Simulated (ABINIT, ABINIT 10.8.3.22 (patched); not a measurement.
# InP (F-43m): RPA correlation energy against the basis

How does the RPA correlation energy of InP (F-43m) approach its basis limit?

Calculated with ABINIT 10.8.3.22 (patched build); PBE and many-body steps on it, plane waves.

Report form: the programs' logs are mostly left out.

The database entry behind the starting cell differs from later determinations by our own check (0.1 to 0.3 % short, probably kX units), so it need not match the best structure at ambient conditions.

### 1. Set-up

Symmetry: F-43m, No. 216, cubic system. The conventional cell has a = 5.861 Å, b = 5.861 Å, c = 5.861 Å, α = 90.00°, β = 90.00°, γ = 90.00°. In has 4 P at 2.54 Å nearest. Nearest to P lie 4 In at 2.54 Å. Farther neighbours are not listed.

The cell and positions come from the Crystallography Open Database and are kept as given unless a step says otherwise.

### 2. Empty states on the mesh, 4×4×4 mesh, 173 bands

This step: ABINIT 10.8.3.22 (patched build); DFT, PBE, plane waves, norm-conserving pseudopotentials.

The sums over transitions need many empty states on a uniform mesh; this step solves for them.

run.abi reads:

```
acell 3*1.0 Angstrom
rprim 
  -0.000000000000 2.930500000000 2.930500000000
  2.930500000000 -0.000000000000 2.930500000000
  2.930500000000 2.930500000000 -0.000000000000
ntypat 2
znucl 49 15
natom 2
typat 1 2
xred 
  0.000000000000 0.000000000000 0.000000000000
  0.250000000000 0.250000000000 0.250000000000
pp_dirpath "pseudos"
pseudos "In.upf, P.upf"
ecut 31
ngkpt 4 4 4
nshiftk 1
shiftk 0 0 0
kptopt 1
chksymbreak 0
iscf -2
irdden 1
istwfk *1
nband 173
nbdbuf 14
tolwfr 1e-09
nstep 60
prtvol 0
indata_prefix "in"
outdata_prefix "out"
tmpdata_prefix "tmp"
```

On the command line:

```bash
> abinit run.abi > log
```

Elapsed: 4.6 min, on 1 MPI rank of Arm Neoverse N1, shared host; peak memory 0.13 GiB.

Numbers from this step:

| Property | Result |
| --- | --- |
| gap | 0.7094 eV |
| k of the valence top | 0, 0, 0 |
| k of the conduction bottom | 0, 0, 0 |
| least direct gap | 0.7094 eV |
| k points computed | 8 |
| lowest point of the top converged band, above the valence top | 108.3982 eV |

On this mesh the gap is 0.709 eV.

The density comes from a self-consistent run that is not shown.

### 3. RPA energy: 4×4×4 mesh, 33 bands, screening to 43.5 eV

The RPA dielectric matrix is built and inverted for each q.

This step: RPA screening on PBE, plane waves, norm-conserving pseudopotentials.

run.abi, as its differences from that of step 2:

```diff
@@ -20,10 +20,15 @@
 chksymbreak 0
-iscf -2
-irdden 1
 istwfk *1
-nband 173
-nbdbuf 14
-tolwfr 1e-09
-nstep 60
-prtvol 0
+occopt 1
+irdwfk 1
+optdriver 3
+nband 33
+ecuteps 1.6
+inclvkb 2
+awtr 1
+symchi 1
+gwcalctyp 1
+nfreqre 0
+nfreqim 8
+gwrpacorr 1
 indata_prefix "in"
```

On the command line:

```bash
> abinit run.abi > log
```

Wall time 18 s (1 MPI rank); peak memory 0.15 GiB.

Numbers from this step:

| Quantity | Value |
| --- | --- |
| ε∞ with local fields, on this mesh, along the program's q direction | 44.24 |
| the same without local fields | 45.50 |
| plasma frequency | 22.21 eV |
| plane waves in the screening matrix | 27 |
| RPA correlation energy | -8.428 eV |

Local fields lower ε∞ by 3 %. On a Γ-centred mesh this coarse the value itself is usually too large, while a short band sum pulls it down.

### 4. RPA energy: 4×4×4 mesh, 62 bands, screening to 70.7 eV

run.abi, as its differences from that of step 3:

```diff
@@ -24,4 +24,4 @@
 optdriver 3
-nband 33
-ecuteps 1.6
+nband 62
+ecuteps 2.6
 inclvkb 2
```

On the command line:

```bash
> abinit run.abi > log
```

The job ended after 50 s (1 MPI rank; peak memory 0.2 GiB).

This step gave:

| Property | Result |
| --- | --- |
| ε∞ with local fields, on this mesh, along the program's q direction | 43.36 |
| the same without local fields | 45.56 |
| plasma frequency | 22.21 eV |
| plane waves in the screening matrix | 65 |
| RPA correlation energy | -13.63 eV |

### 5. RPA energy: 4×4×4 mesh, 106 bands, screening to 108.8 eV

run.abi, as its differences from that of step 4:

```diff
@@ -24,4 +24,4 @@
 optdriver 3
-nband 62
-ecuteps 2.6
+nband 106
+ecuteps 4
 inclvkb 2
```

On the command line:

```bash
> abinit run.abi > log
```

Wall time 2.5 min (1 MPI rank); peak memory 0.36 GiB.

Numbers from this step:

| Item | Value |
| --- | --- |
| ε∞ with local fields, on this mesh, along the program's q direction | 43.17 |
| the same without local fields | 45.58 |
| plasma frequency | 22.21 eV |
| plane waves in the screening matrix | 137 |
| RPA correlation energy | -18.38 eV |

### 6. RPA energy: 4×4×4 mesh, 159 bands, screening to 144.2 eV

run.abi, as its differences from that of step 5:

```diff
@@ -24,4 +24,4 @@
 optdriver 3
-nband 106
-ecuteps 4
+nband 159
+ecuteps 5.3
 inclvkb 2
```

On the command line:

```bash
> abinit run.abi > log
```

It took 5 min on 1 MPI rank; peak memory 0.5 GiB.

Numbers from this step:

* ε∞ with local fields, on this mesh, along the program's q direction: 43.17
* the same without local fields: 45.58
* plasma frequency: 22.21 eV
* plane waves in the screening matrix: 181
* RPA correlation energy: -22.00 eV

### 7. RPA energy: 4×4×4 mesh, 62 bands, screening to 136.1 eV, 2 frequencies

run.abi, as its differences from that of step 6:

```diff
@@ -24,4 +24,4 @@
 optdriver 3
-nband 159
-ecuteps 5.3
+nband 62
+ecuteps 5
 inclvkb 2
@@ -31,3 +31,3 @@
 nfreqre 0
-nfreqim 8
+nfreqim 2
 gwrpacorr 1
```

On the command line:

```bash
> abinit run.abi > log
```

The job ended after 66 s (1 MPI rank; peak memory 0.24 GiB).

This step gave:

| Property | Result |
| --- | --- |
| ε∞ with local fields, on this mesh, along the program's q direction | 43.09 |
| the same without local fields | 45.56 |
| plasma frequency | 22.21 eV |
| plane waves in the screening matrix | 169 |
| RPA correlation energy | -14.73 eV |

### 8. The rungs together

Times are wall times on 1 MPI rank of Arm Neoverse N1, shared host, good to a factor of about two.

```tsv
bands	cutoff (eV)	plane waves	frequencies	E_c (eV/atom)	time
33	43.5	27	8	-4.214	18 s
62	70.7	65	8	-6.817	50 s
106	108.8	137	8	-9.188	2.5 min
159	144.2	181	8	-11.002	5 min
62	136.1	169	2	-7.367	66 s
```

### 9. Outcome

* 4×4×4 mesh, 33 bands, screening to 43.5 eV: -4.214 eV/atom
* 4×4×4 mesh, 62 bands, screening to 70.7 eV: -6.817 eV/atom
* 4×4×4 mesh, 106 bands, screening to 108.8 eV: -9.188 eV/atom
* 4×4×4 mesh, 159 bands, screening to 144.2 eV: -11.002 eV/atom
* limit by the two highest rungs: -14.45 eV/atom

What this shows: Rows off the diagonal of bands and cutoff are checks and stay out of the ladder. The energy is still falling: −1.814 eV/atom over the last rung. A line in cutoff^(−3/2) puts the limit near -14.45 eV/atom, 31 % beyond the top rung; the pair below gives -11.80, so the estimate is rough. The value holds the valence electrons of these pseudopotentials alone, on one mesh; differences between structures converge far faster than the total.

[Paths, hosts, dates, memory and timing lines, banners, echoed tables and standing remarks are left out of the program output.]

[Logs are printed without paths, hosts, clocks, repeated set-up lines and the standing remarks that a program may print on its own settings, such as how far it seeks lower states.]

[Runs of the session that timed out or met a known fault of the program may be left out.]

[Hosts, paths, dates, database ids (printed as entryN), source tags and the programs' standing remarks are cut or masked in the printed files.]

[G0W0 gaps are taken among the corrected bands and points alone; a level outside them can change the order at an edge.]

[Where the unnamed code stands beside ABINIT at settings called matched, ABINIT's density can come from a denser mesh and the files from another edition; pairs whose starting gaps differed by over 0.03 eV were left out, so agreement reads better than it is.]
